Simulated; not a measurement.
# Band extrema and thermoelectric coefficients of WS2 (Tungstenite)

Aim: where do the bands of WS2 (Tungstenite) have their extrema, how heavy are electrons and holes, and what Seebeck coefficient follows?

Program: an electronic-structure code. Level of theory: DFT PBEsol+D4, scalar-relativistic, plane waves, PAW; PAW set soft_1. Results are calculated unless marked as measured.

**1. Starting point**

The structure is trigonal, space group R3m (No. 160). Conventional cell: a = 3.158 Å, b = 3.158 Å, c = 18.490 Å, α = 90.00°, β = 90.00°, γ = 120.00°. Nearest to W lie 6 S at 2.39 to 2.42 Å. Nearest to S lie 3 W at 2.39 Å. S has 3 W at 2.42 Å nearest. Farther neighbours and most contacts between anions are not listed.

Coordinates:

```cif
data_structure
_symmetry_space_group_name_H-M 'R3m:H'
_symmetry_Int_Tables_number 160
_cell_length_a 3.1580
_cell_length_b 3.1580
_cell_length_c 18.4900
_cell_angle_alpha 90.000
_cell_angle_beta 90.000
_cell_angle_gamma 120.000
_cell_volume 159.70
loop_
_atom_site_label
_atom_site_type_symbol
_atom_site_symmetry_multiplicity
_atom_site_Wyckoff_symbol
_atom_site_fract_x
_atom_site_fract_y
_atom_site_fract_z
_atom_site_occupancy
W1 W 3 a 0.00000 0.00000 0.00000 1
S1 S 3 a 0.66667 0.33333 0.08363 1
S2 S 3 a 0.33333 0.66667 0.24767 1
```

**2. A first look on a coarse mesh**

A coarse mesh with broad smearing shows cheaply whether there is a gap and how far the cell is from rest. The later settings follow from it.

input.yaml

```yaml
crystal:
  lattice:
    - [1.579, 0.911636, 6.163333]
    - [-1.579, 0.911636, 6.163333]
    - [0.0, -1.823272, 6.163333]
  atoms:
    - { symbol: W, position: [1.0, 0.0, 0.0] }
    - { symbol: S, position: [0.7503, 0.7503, 0.7503] }
    - { symbol: S, position: [0.581, 0.581, 0.581] }
kpoints:
  mp_grid: { grid: [6, 6, 6] }
hamiltonian:
  xc: pbesol
  dispersion: d4
  pseudopotentials: { kind: paw, paw: { folder: soft_1 }, xc_functional: pbe }
scf:
  occupations: { method: gaussian, width: 0.1 }
output:
  forces: true
  stress: true
  eigenvalues: true
```

Command:

```sh
$ dft run input.yaml --threads 4 --pin off --max-ram 10240MiB --backend cpu --events-out ev --progress --plain --runs-dir out
```

Numbers of over 12 decimals in the logs are rounded to 6 here.

The log of the run:

```text
basis.fft_grid_basis auto: the FFT boxes are laid along the combinations [[1, 0, -1], [0, 1, -1], [0, 0, 1]] of the cell's own vectors, 3.158, 3.158 and 6.427 Å long. The dense box has 24×24×45 points. Along the cell's own vectors, as sized, it would have 45×45×45, 3.52 times as many. Of the 6 symmetry operations that the crystal satisfies within crystal.symmetry.tolerance (time reversal apart; of a slab, those that  [...]
Engine: dft, aarch64-unknown-linux-gnu
Pseudopotentials: kind: paw
Pseudopotential: W, paw, valence charge 14, recommended cutoff 420 eV (normal), soft_1/W.paw
Pseudopotential: S, paw, valence charge 6, recommended cutoff 420 eV (normal), soft_1/S.paw
Functional definition: PBEsol
  exchange = pbesol_x
  correlation = pbesol_c
Crystal: 3 atoms, lattice volume = 53.232 Å³
Basis set: ecut = 420 eV, 1011 PW (Γ), FFT grids on a1−a3, a2−a3, a3, exchange–correlation on 48×48×90 points (8 copies of the dense FFT grid, shifted against one another)
Bands: 17, of which v1, the nominal top of the filled ones, is band 13 counted from 1 (12 counted from 0)
Symmetry: 6 space group operations
Space group: R3m (ITA 160), of the structure as read, at distance tolerance 3.8e-5 Å
k-points: 32 of 216 (time reversal used)
Non-local potential: W, projectors of the file, l = 0: 3, l = 1: 2, l = 2: 2, l = 3: 1
Non-local potential: S, projectors of the file, l = 0: 2, l = 1: 2, l = 2: 1
PAW form: soft (Blöchl's): semilocal exchange-correlation on the pseudo side does not see the compensation charge
PAW frozen core: W, regenerated for the run's functional, and the local potential with it (the file was generated under x = pbe(κ = 0.804, μ = 0.219515), c = pbe(β = 0.066725))
PAW frozen core: S, regenerated for the run's functional, and the local potential with it (the file was generated under x = pbe(κ = 0.804, μ = 0.219515), c = pbe(β = 0.066725))
PAW one-centre angular grid: W, 590 points (default); XC on 64 Gauss nodes
PAW one-centre angular grid: S, 110 points (default); XC on 64 Gauss nodes
Initial density: superposition of atomic densities (chi_scale 0.1, normalization cell, long waves kept (reshape's long-wave potential 0.03 eV rms))
Initial wavefunctions: pseudopotential atomic-orbital guess
Functional: x = pbesol(κ = 0.804, μ = 0.123457), c = pbesol(β = 0.046)
SCF iter   1: F=—  HF=-12031.308143 eV  |F-HF|=—  |Δ(HF+E_count)|=         —  Δρ=4.07e-2  dr2=1.55e0  ethr=3.10e-3  ⟨swp⟩=6.1  Hψ=3307  notcnv=0
preconditioner: auto → none  [insulator: Δε(μ)=0.808 eV  Ē_g=8.954 eV  σ=0.100 eV  W_gap=1.00  n_scr=16 (ndim 8)  ℏωp=21.6 eV  f_vac=0.001  D(μ)=0.00/eV (n_scr^D=0)  ε∞_Penn≈6.8]
SCF iter   2: F=—  HF=-12030.894944 eV  |F-HF|=—  |Δ(HF+E_count)|=   4.13e-1  Δρ=1.77e-2  dr2=1.99e-1  ethr=3.10e-3  ⟨swp⟩=3.1  Hψ=1233  notcnv=0
SCF iter   3: F=—  HF=-12030.855629 eV  |F-HF|=—  |Δ(HF+E_count)|=   3.93e-2  Δρ=9.28e-3  dr2=2.43e-2  ethr=7.66e-4  ⟨swp⟩=2.6  Hψ=880  notcnv=0
SCF iter   4: F=—  HF=-12030.850322 eV  |F-HF|=—  |Δ(HF+E_count)|=   5.31e-3  Δρ=1.09e-3  dr2=8.51e-4  ethr=9.36e-5  ⟨swp⟩=2.3  Hψ=775  notcnv=0
SCF iter   5: F=—  HF=-12030.850206 eV  |F-HF|=—  |Δ(HF+E_count)|=   1.16e-4  Δρ=1.66e-4  dr2=1.70e-5  ethr=3.27e-6  ⟨swp⟩=2.5  Hψ=849  notcnv=0
SCF iter   6: F=—  HF=-12030.850211 eV  |F-HF|=—  |Δ(HF+E_count)|=   5.26e-6  Δρ=3.90e-5  dr2=6.25e-7  ethr=6.53e-8  ⟨swp⟩=2.5  Hψ=1001  notcnv=0
SCF iter   7: F=-12030.850211 eV  HF=-12030.850211 eV  |F-HF|=8.07e-9  |Δ(HF+E_count)|=   2.01e-8  Δρ=1.26e-5  dr2=5.71e-8  ethr=3.85e-10  ⟨swp⟩=8.3  Hψ=3179  notcnv=0
SCF 1 converged in 7 iterations: F = -12030.850211 eV  dr2 = 5.71e-8
  greatest PAW one-centre occupation: 0.999 electrons in one spin orbital (limit 2), on the W atom at site 0 (counted from 0), in its partial waves of l = 0
SCF converged after 7 iterations
Free energy (F): -12030.850211 eV
Harris-Foulkes:  -12030.850211 eV  (|F-HF|=8.07e-9)
Internal energy: -12030.850211 eV  (E = F + TS)
E sigma→0 (E₀):  -12030.850211 eV
Fermi energy:    12.080406 eV
--- Per-component energies (eV) ---
  E_band       = -190.436840
  E_kinetic    = 634.634057
  E_local      = -1712.603498  (includes V_loc(G=0)·N_el)
  E_nonlocal   = 46.857800
  E_hartree    = 710.815351
  E_xc         = -442.770462
  E_vxc        = -397.441809  (∫ρ·V_xc dr)
  E_paw        = -9635.679323  (= ΣΔE_a)
  E_vpaw       = -183.513482  (= ΣTr[D̂ρ^β])
  E_aug_tail   = 0.000155  (compensation charges beyond the density's cutoff)
  E_ewald      = -1631.679540
  E_disp       = -0.770509  (pairwise vdW)
  E_core_change = 0.345757  (= ΣΔE_core)
  E_smearing   = -0.000000  (= −TS)
  E_closure    = 0.000000  (closes the sum)
  Σ components = -12030.850211   (vs F -12030.850211, Δ=0.00e0)
--- Forces (eV/Å), atoms counted from 1 ---
  atom   1  W      0.00000000    -0.00000000    -0.59877030
  atom   2  S      0.00000000     0.00000000     0.25201585
  atom   3  S     -0.00000000    -0.00000000     0.34671764
  max |Σ_I F_I| component: 3.68e-5 eV/Å
--- Stress (GPa, compression-positive) ---
       -3.139745       0.000000       0.000000
        0.000000      -3.139745       0.000000
        0.000000       0.000000      -2.127991
  P = ⅓ Tr σ = -2.8025 GPa (-28.025 kbar)
--- Band table (eV; the first three rows and the last of 32) ---
  k-point 0: bands = [... 9 lower, 9.3022, 9.3022, 10.0356, 10.3650, 13.7782, 13.7782, 14.1425, 14.1425]
  k-point 1: bands = [... 9 lower, 8.4636, 8.7027, 10.0346, 10.3680, 13.0967, 13.7769, 13.9627, 14.5199]
  k-point 2: bands = [... 9 lower, 7.7731, 9.2698, 9.4003, 9.6605, 13.2658, 13.6173, 14.8883, 15.2857]
  k-point 31: bands = [... 9 lower, 8.0287, 9.3346, 9.3346, 11.6023, 13.8940, 13.8940, 13.9810, 13.9810]
```

It took 1 s on 4 threads of Arm Neoverse V1, shared host; peak memory 0.33 GiB.

In the SCF lines HF is the Harris–Foulkes energy and dr2 the Hartree energy of the density residual, in eV; the loop may stop once dr2 is under the threshold and the program's other checks hold. Hψ counts applications of the Hamiltonian.

Numbers from this step:

```yaml
free_energy: -12030.8502 eV
pressure: -2.802 GPa
energy_per_atom: -4010.2834 eV
volume_per_atom: 17.74 Å³/atom
vbm_k: -0.5, -0.5, -0.5
cbm_k: 0, 0.1667, -0.1667
gap_on_the_ground_state_mesh: 0.9742 eV
direct_gap_on_the_ground_state_mesh: 1.886 eV
```

Force by atom:

```
atom  x (eV/Å)  y (eV/Å)  z (eV/Å)   size
  W1     0.000     0.000    -0.599  0.599
  S2     0.000     0.000     0.252  0.252
  S3     0.000     0.000     0.347  0.347
```

The cell starts stretched (-2.8 GPa), and the mesh shows a gap of 0.97 eV.

(Continued in part 2 of 4.)

[Launcher and loader lines and one remark on files are left out of these logs.]

[Logs are printed without paths, hosts, clocks, repeated set-up lines and the standing remarks that a program may print on its own settings, such as how far it seeks lower states.]

[Hosts, paths, dates, database ids (printed as entryN), source tags and the programs' standing remarks are cut or masked in the printed files.]
